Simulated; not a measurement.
# The substitutional impurity Cl_Br in Na3BrO (Pm-3m) at charge −1, part 2 of 2

Aim: the structure, spin and electronic states of Cl_Br in Na3BrO (Pm-3m) with charge −1. The model is a cell of 60 host atoms with 1 Br taken out and 1 Cl put in.

Plane-wave PAW DFT, PBEsol; relaxation and single points of a defect supercell at fixed charge in a uniform background.

So far: The starting structure; Relaxing the atoms, PBEsol.

## Step 3: Single point on the relaxed structure

Level of this step: plane-wave PAW DFT, PBEsol; single point of a charged defect supercell on the structure relaxed with PBEsol.

The relaxed structure is kept and the sampling changed to a 2×2×2 shifted mesh. This run also reports how far each state near the gap is spread, and the spin density at the nuclei.

The sampling is now a 2×2×2 shifted mesh.

qm1_M1.point/input.yaml

```yaml
crystal:
  checkpoint: "../qm1_M1.relax.run"
  host: checkpoint
total_charge: -1
basis:
  ecutwfc: 420
  xc_grid: 2
hamiltonian:
  xc: pbesol
kpoints:
  mp_grid: { grid: [2, 2, 2], shift: [0.5, 0.5, 0.5] }
magnetization:
  spin_polarized: true
  initial_magnetization: 1
  spin_locking: { lock_magnetization: hard }
scf:
  occupations: { method: fermi_dirac, width: 0.01 }
  max_iter: 60
output:
  forces: true
  eigenvalues: true
  charged_corrections:
    epsilon: 3.26
    static_epsilon: 9.4
    defect_position: [0.666667, 0.666667, 0.5]
  eigenstates: { localisation: true }
  populations: true
  efg: {}
  band_densities: [{ bands: [v1, v1] }, { bands: [c1, c1] }]
  write_density: true
  write_potential: true
  volumetric_format: npy
  elf: true
checkpoint:
  read: "../qm1_M1.relax.run"
  write: "../qm1_M1.point.run"
  compress: false
  write_wavefunctions: false
  write_every: 100000
```

Started as:

```
> dft run input.yaml --threads 4 --pin off --max-ram 7536MiB --backend cpu --events-out ev --progress --plain --runs-dir out
```

Numbers of over 12 decimals in the logs are rounded to 6 here.

The log of the run:

```text
[...]
crystal.checkpoint: the structure is that of <dir>, a `relax` run, at its step 4: its result, under pbesol at a charge of -1 e; 60 atoms read, 0 with a starting moment; crystal.structure_sha256 for this input is
[...]
Crystal: 60 atoms, lattice volume = 1124.429 Å³
Basis set: ecut = 420 eV, 22007 PW (Γ), exchange–correlation on 144×180×128 points (8 copies of the dense FFT grid, shifted against one another)
Bands: 301, of which v1, the nominal top of the filled ones, is band 241 counted from 1 (240 counted from 0)
Symmetry: 1 space group operations
[...]
k-points: 4 of 8 (time reversal used)
[...]
Starting moments: Σ|m| = 1 μB on 60 of 60 sites; this step starts from the density that it was given
[...]
SCF iter   9: F=-91070.157910 eV  HF=-91070.157910 eV  |F-HF|=1.46e-11  |Δ(HF+E_count)|=   1.19e-9  Δρ=8.59e-8 (↑8.47e-8 ↓8.59e-8)  dr2=5.12e-10  dr2_m=2.27e-11  M=1.000 μB ∫|m|=1.007 μB  ethr=1.02e-12  ⟨swp⟩=6.4  Hψ=9560  notcnv=0
SCF 1 converged in 9 iterations: F = -91070.157910 eV  dr2 = 5.12e-10
[...]
SCF converged after 9 iterations
Stability checked in part: among states of this total moment the steps that led to this state did not find it unstable. No probe was made; neither looks for a lower state of another moment (fixed_total_moment; see scf.lower_state_search)
Magnetization: 1.0000 μB (241.0000 up, 240.0000 down)
Absolute magnetization: 1.0079 μB (∫|ρ↑−ρ↓|, with the PAW one-centre terms)
[...]
Per-site moments (μB) at R_I (Å): [(0.00261664, 0.936848), (0.00263405, 0.937296), (0.00264678, 0.937652), [... 57 left out ...]
Free energy (F): -91070.157910 eV
[...]
Internal energy: -91070.157910 eV  (E = F + TS)
E sigma→0 (E₀):  -91070.157910 eV
Fermi energy:    6.086143 (↑ 6.437287, ↓ 4.715432) eV
[...]
--- Forces (eV/Å), atoms counted from 1 ---
  atom   1  Na    -0.00160552    -0.00055762    -0.00116823
  atom   2  Na     0.00312303    -0.00151244    -0.00017368
  [... 21 atoms left out ...]
  atom  24  Na     0.00310533    -0.00250473     0.00080642
  [... 7 atoms left out ...]
  atom  32  Na     0.00115375    -0.00082427    -0.00141264
  atom  33  Na     0.00016065     0.00004455    -0.00273942
  [... 1 atom left out ...]
  atom  35  Na    -0.00184535    -0.00106652    -0.00130988
  atom  36  Na     0.00037634    -0.00011343     0.00179025
  [... 10 atoms left out ...]
  atom  47  Na     0.00011278    -0.00187569    -0.00007834
  atom  48  Na    -0.00140639     0.00338923     0.00332046
  [... 2 atoms left out ...]
  atom  51  Na     0.00290636    -0.00094278     0.00075872
  [... 1 atom left out ...]
  atom  53  Na    -0.00384560    -0.00147743    -0.00013404
  [... 3 atoms left out ...]
  atom  57  Cl     0.00363667     0.00150806    -0.00114595
  [... 3 atoms left out ...]
  max |Σ_I F_I| component: 1.62e-4 eV/Å
--- PAW observables at the nuclei: V_zz in 10²¹ V/m², potentials from the cell's mean, atoms counted from 1 ---
  [... 46 lines on atoms farther from the defect left out ...]
  atom  24  Na V_zz =    -4.101701   η = 0.0162   by run symmetry: allowed
            electrostatic potential = -976.471240 V   contact ρ = 5877.118971 e/Å³   contact ρ_s (e/Å³): all electrons +0.208003, valence +0.201916
  [... 14 lines on atoms farther from the defect left out ...]
  atom  32  Na V_zz =    -4.109042   η = 0.0133   by run symmetry: allowed
[...]
atom  33  Na V_zz =    -4.101035   η = 0.0146   by run symmetry: allowed
[...]
atom  35  Na V_zz =    -4.106545   η = 0.0132   by run symmetry: allowed
[...]
atom  36  Na V_zz =    -4.119022   η = 0.0147   by run symmetry: allowed
[...]
atom  47  Na V_zz =    -4.106126   η = 0.0124   by run symmetry: allowed
[...]
atom  48  Na V_zz =    -4.099810   η = 0.0123   by run symmetry: allowed
[...]
atom  51  Na V_zz =    -4.119334   η = 0.0143   by run symmetry: allowed
[...]
atom  53  Na V_zz =    -4.100225   η = 0.0137   by run symmetry: allowed
[...]
atom  57  Cl V_zz =    +0.059861   η = 0.2576   by run symmetry: allowed
[...]
--- Charged-cell corrections in eV (Makov–Payne, q = -1.000 e, ε = 3.260 of the electrons, 9.400 with the ions) ---
[...]
E_corr1          = +0.589695  (monopole, q²α_M/2εL)
  F Makov-Payne    = n/a  (the rows are of the electrons' constant alone; dft place-levels tells what screens the charge)
[...]
--- Band table (eV; the first three rows and the last of 8) ---
[...]
[... further k-points left out ...]
--- Löwdin populations: 60 sites ---
  site symbol       q [e]    m [muB]
     0     Na      8.3557     0.0176
     1     Na      8.3556     0.0177
  [... 21 atoms left out ...]
    23     Na      8.3520     0.0205
  [... 7 atoms left out ...]
    31     Na      8.3509     0.0194
    32     Na      8.3509     0.0195
  [... 1 atom left out ...]
    34     Na      8.3519     0.0206
    35     Na      8.3520     0.0207
  [... 10 atoms left out ...]
    46     Na      8.3509     0.0194
    47     Na      8.3508     0.0195
  [... 2 atoms left out ...]
    50     Na      8.3520     0.0207
  [... 1 atom left out ...]
    52     Na      8.3522     0.0208
  [... 3 atoms left out ...]
    56     Cl      7.6271     0.0092
  [... 3 atoms left out ...]
  spilling = 0.004546 (of n_electrons = 481.000000)
--- Band densities, each state counted as filled ---
  window                                       electrons  max residual (eV)  cut levels
  bands: [v1, v1]                    1.000000 + 1.000000             3.8e-4           0
  bands: [c1, c1]                    1.000000 + 1.000000             3.3e-4           0
```

Elapsed: 4.5 min, on 4 threads of Arm Neoverse V1, shared host; peak memory 6.2 GiB; 18 min of CPU time.

The column dr2 measures how far the density is from self-consistency, as an energy; F and HF (Harris–Foulkes) agree once it is small.

Under PBEsol at a 2×2×2 shifted mesh the largest force component on this structure is 0.01 eV/Å.

States next to the filling edge at the first k-point, on the run's own zero (eigenstates.tsv). The participation number counts the atoms that a state is spread over, of 60; bands count from 0.

| spin | band | energy (eV) | occupation | participation | largest share on | share |
| --- | --- | --- | --- | --- | --- | --- |
| down | 234 | 3.321 | 1.00 | 14.4 | O60 | 0.12 |
| down | 235 | 3.325 | 1.00 | 14.8 | O14 | 0.11 |
| down | 236 | 3.328 | 1.00 | 16.0 | O29 | 0.10 |
| down | 237 | 3.336 | 1.00 | 17.1 | O44 | 0.09 |
| down | 238 | 3.391 | 1.00 | 16.1 | O14 | 0.10 |
| down | 239 | 3.394 | 1.00 | 16.7 | O29 | 0.08 |
| down | 240 | 6.228 | 0.00 | 58.6 | Cl57 | 0.02 |
| down | 241 | 6.776 | 0.00 | 58.3 | Cl57 | 0.02 |
| down | 242 | 7.196 | 0.00 | 57.5 | Cl57 | 0.02 |
| down | 243 | 7.470 | 0.00 | 55.4 | Na37 | 0.02 |
| down | 244 | 7.865 | 0.00 | 56.0 | Br10 | 0.02 |
| up | 235 | 3.314 | 1.00 | 14.5 | O14 | 0.12 |
| up | 236 | 3.317 | 1.00 | 16.3 | O29 | 0.09 |
| up | 237 | 3.325 | 1.00 | 17.1 | O44 | 0.09 |
| up | 238 | 3.380 | 1.00 | 16.2 | O14 | 0.10 |
| up | 239 | 3.385 | 1.00 | 16.7 | O29 | 0.08 |
| up | 240 | 6.161 | 1.00 | 58.6 | Cl57 | 0.02 |
| up | 241 | 6.713 | 0.00 | 58.3 | Cl57 | 0.02 |
| up | 242 | 7.133 | 0.00 | 57.5 | Cl57 | 0.02 |
| up | 243 | 7.400 | 0.00 | 55.3 | Na37 | 0.02 |
| up | 244 | 7.799 | 0.00 | 55.9 | Br11 | 0.02 |
| up | 245 | 7.860 | 0.00 | 50.7 | Cl57 | 0.03 |

Löwdin populations of the atoms near the centre, and their excess over far atoms of the same element, which can also hold differences between inequivalent host sites (the log counts sites from 0):

| atom | distance from the centre (Å) | electrons | excess |
| --- | --- | --- | --- |
| Cl57 | 0.02 | 7.627 | - |
| Na33 | 3.18 | 8.351 | -0.006 |
| Na32 | 3.18 | 8.351 | -0.006 |
| Na24 | 3.18 | 8.352 | -0.004 |
| Na36 | 3.18 | 8.352 | -0.004 |
| Na48 | 3.18 | 8.351 | -0.006 |
| Na35 | 3.18 | 8.352 | -0.004 |
| Na51 | 3.19 | 8.352 | -0.004 |

The atoms' spheres hold 0.23 of the 1 μB, none over 0.01 μB.

Contact couplings A = (2/3) μ0 ge μB gN μN ρs / (2S h), for each element's most abundant magnetic isotope:

| atom | isotope | distance from the centre (Å) | contact spin density (e/Å³) | A (MHz) |
| --- | --- | --- | --- | --- |
| Br42 | 79Br | 4.53 | 2.24 | 372.8 |
| Br55 | 79Br | 4.53 | 2.16 | 359.9 |
| Br25 | 79Br | 4.54 | 2.16 | 359.2 |
| Br56 | 79Br | 4.54 | 2.15 | 358.8 |
| Br26 | 79Br | 4.54 | 2.15 | 358.7 |
| Br40 | 79Br | 6.41 | 2.13 | 355.0 |
| Br41 | 79Br | 6.42 | 2.13 | 354.3 |
| Br12 | 79Br | 7.86 | 2.12 | 352.4 |
| Br11 | 79Br | 6.42 | 2.10 | 349.3 |
| Br10 | 79Br | 6.42 | 2.10 | 349.0 |

Spin density in the bc plane at fractional x = 0.667, through the centre, with atoms of Na and Br and O and Cl within 0.45 Å of it.

Ten even steps from '0' (-0.16 × 1e-3 e/Å³) to '9' (9.29 × 1e-3 e/Å³), each cell a mean:
```
110012220001100100110012220001100100
110002210011100001110002210001100001
111000000011100000111000000011100000
011100000111000000011100001111000000
011111111110002410011111111110003410
011111111110004930011111111110006820
011111111110004720011111111110004720
011110011111001100011111111111001100
111000000011000000111100000111100000
110001100011100001111000100011100000
110012220001100001110003320011100001
110011111001101200110012120001101100
110012220001100100110013320011101100
110002210001100001110001210011100001
111000000011100000111000000111100000
011100000111000000011110001111000000
011111111110002410011111111111003410
011111111110004930011111112110006920
011111111110003720011111111110004610
011110011111000100011111111111001100
111000000011000000111000000111000000
110001100011100000110001100011100001
110012220001100000110012220001100001
110011111001101200110011121001101100
```
Columns run along b (12.8 Å), rows up along c (9.1 Å). Atoms in or near the plane, at fractional coordinates: Na at (0.42, 0.00), Br at (0.17, 0.00), O at (0.42, 0.25), Na at (0.42, 0.50), Br at (0.17, 0.50), O at (0.42, 0.75), Na at (0.92, 0.00), Br at (0.67, 0.00), O at (0.92, 0.25), Na at (0.92, 0.50), Cl at (0.67, 0.50), O at (0.92, 0.75).

Valence density in the bc plane at fractional x = 0.667, through the centre, with atoms of Na and Br and O and Cl within 0.45 Å of it. It is the smooth field of the valence electrons, not physical close to the nuclei.

Values in e/Å³, 13 rows by 16 columns, each cell a mean:
```
 0  0  1  1  0  0  5  2  0  0  1  1  0  0  5  2
 0  0  0  0  0  0  0  0  0  0  0  0  0  0  0  0
 0  0  0  0  0  0  3  2  0  0  0  0  0  0  3  2
 0  0  0  0  0  0  4  2  0  0  0  0  0  0  4  2
 0  0  0  0  0  0  0  0  0  0  0  0  0  0  0  0
 0  0  1  1  0  0  3  1  0  0  1  1  0  0  3  1
 0  1  1  1  0  0 10  5  0  1  1  1  0  0 11  4
 0  0  1  1  0  0  1  0  0  0  1  1  0  0  1  0
 0  0  0  0  0  0  1  1  0  0  0  0  0  0  1  1
 0  0  0  0  0  0  5  3  0  0  0  0  0  0  5  2
 0  0  0  0  0  0  2  1  0  0  0  0  0  0  2  1
 0  0  1  0  0  0  0  0  0  0  1  0  0  0  0  0
 0  1  1  1  0  0  9  4  0  1  1  1  0  0  9  3
```
Columns run along b (12.8 Å), rows up along c (9.1 Å). Atoms in or near the plane, at fractional coordinates: Na at (0.42, 0.00), Br at (0.17, 0.00), O at (0.42, 0.25), Na at (0.42, 0.50), Br at (0.17, 0.50), O at (0.42, 0.75), Na at (0.92, 0.00), Br at (0.67, 0.00), O at (0.92, 0.25), Na at (0.92, 0.50), Cl at (0.67, 0.50), O at (0.92, 0.75).

Electrostatic potential energy in the bc plane at fractional x = 0.667, through the centre, with atoms of Na and Br and O and Cl within 0.45 Å of it. With pseudopotentials it is smooth inside the atoms' cores, unlike the true potential.

Ten even steps from '0' (-66 eV) to '9' (9 eV), each cell a mean:
```
999840016999972148999830016999972148
999974358999997789999974358999987789
999998899999999999999998899999999999
999999999999999999999999999999999999
999999999999996579999999999999996579
999999999999973259999999999999973259
999999999999984359999999999999984369
999999999999998799999999999999998799
999999999999999999999999999999999999
999987679999998899999998789999998899
999851027999985368999964348999985468
999820005999961027999852137999960038
999840016999973148999952237999972148
999974358999997789999986579999987789
999998899999999999999999999999999999
999999999999999999999999999999999999
999999999999996579999999999999996579
999999999999973259999999999999973259
999999999999984369999999999999984369
999999999999998799999999999999998799
999999999999999999999999999999999999
999987679999998899999987679999998899
999851027999985368999851027999985468
999820005999961038999820005999960038
```
Columns run along b (12.8 Å; values clipped at the 3rd and 97th percentile), rows up along c (9.1 Å). Atoms in or near the plane, at fractional coordinates: Na at (0.42, 0.00), Br at (0.17, 0.00), O at (0.42, 0.25), Na at (0.42, 0.50), Br at (0.17, 0.50), O at (0.42, 0.75), Na at (0.92, 0.00), Br at (0.67, 0.00), O at (0.92, 0.25), Na at (0.92, 0.50), Cl at (0.67, 0.50), O at (0.92, 0.75).

From the caveats of place-levels on the PBEsol run of this state at a 2×2×2 shifted mesh, each cut to its opening words:

- charge −1 (1 μB): it parts from the run at its places by a charge that spreads by about 4.3 Å along one vector (1.6 Å or more is wide), by its potential at epsilon 3.26, taken [...]
- charge −1 (1 μB): a band-filling correction moves a carrier to the host's band edge, which changes its energy by -0.778 eV
- charge −1 (1 μB): its alignment with the host at atomic sites is doubtful: the mean over the far sites moves by -0.0659 eV from their farther parts to their nearer, more than [...]
- charge −1 (1 μB): its moments are held at its close (magnetization.spin_locking), by a field of 0.075 eV a Bohr magneton, and its energy and levels are of the state that this [...]

## Step 4: What came out

| Quantity | Value |
| --- | --- |
| charge | −1 |
| total moment | 1.00 μB, locked in the input |
| energy gained in the first finished relaxation of this state as set up | 0.25 eV, from the randomly displaced start |
| largest displacement from the ideal sites | 0.04 Å |
| neighbours of Cl57 | Na 3.18, Na 3.18, Na 3.18, Na 3.18, Na 3.18, Na 3.18, Na 3.19, Na 3.19, Na 3.19, Na 3.19, Na 3.20, Na 3.20 Å |
| move of Cl57 off its site | 0.01 Å |
| states at the filling edge | highest filled above lowest empty |

**Reading.** At charge −1 the cell relaxes by 0.25 eV from its start (a figure that depends in part on that start) in its first finished relaxation; after the last one (PBEsol) atoms stand up to 0.04 Å from the ideal sites. place-levels (PBEsol) holds charge −1 at 1 μB, and puts (0/−1) at 1.98 eV (with band filling) above the valence top, with a gap of 1.94 eV. The energy fell by 0.249 eV from the randomly displaced start; against the sites as typed, Na48 ends farthest off, by 0.04 Å, once the mean shift is taken out. Against a neutral run at the same places, place-levels reads the difference in charge as wide (4.31 Å where it is widest against the cell, wide from 1.57 Å); the carrier so read can be that of either run. Under PBEsol at a 2×2×2 shifted mesh, the highest filled level lies above the lowest empty one, over k-points or spin channels, under a smearing of 0.01 eV. Under PBEsol at a 2×2×2 shifted mesh, the place-levels run that reads this state adds a band-filling term of -0.78 eV, which it does where it finds carriers beyond a band edge of the host. Under PBEsol the spin or a carrier reads as spread out; as far as it is, those hyperfine couplings shrink as the cell grows and aren't those of a centre alone. Keep in mind: PBEsol makes the gap too small and tends to spread out bound carriers.

[Logs are printed without paths, hosts, clocks, repeated set-up lines and the standing remarks that a program may print on its own settings, such as how far it seeks lower states.]

[Hosts, paths, dates, database ids (printed as entryN), source tags and the programs' standing remarks are cut or masked in the printed files.]

[A defect's name tells the site on which it was built; relaxed atoms can leave that site.]

[For some hosts the program warned that the k-mesh of the response run may be too coarse for force constants and the static dielectric constant; such warnings are not shown here.]
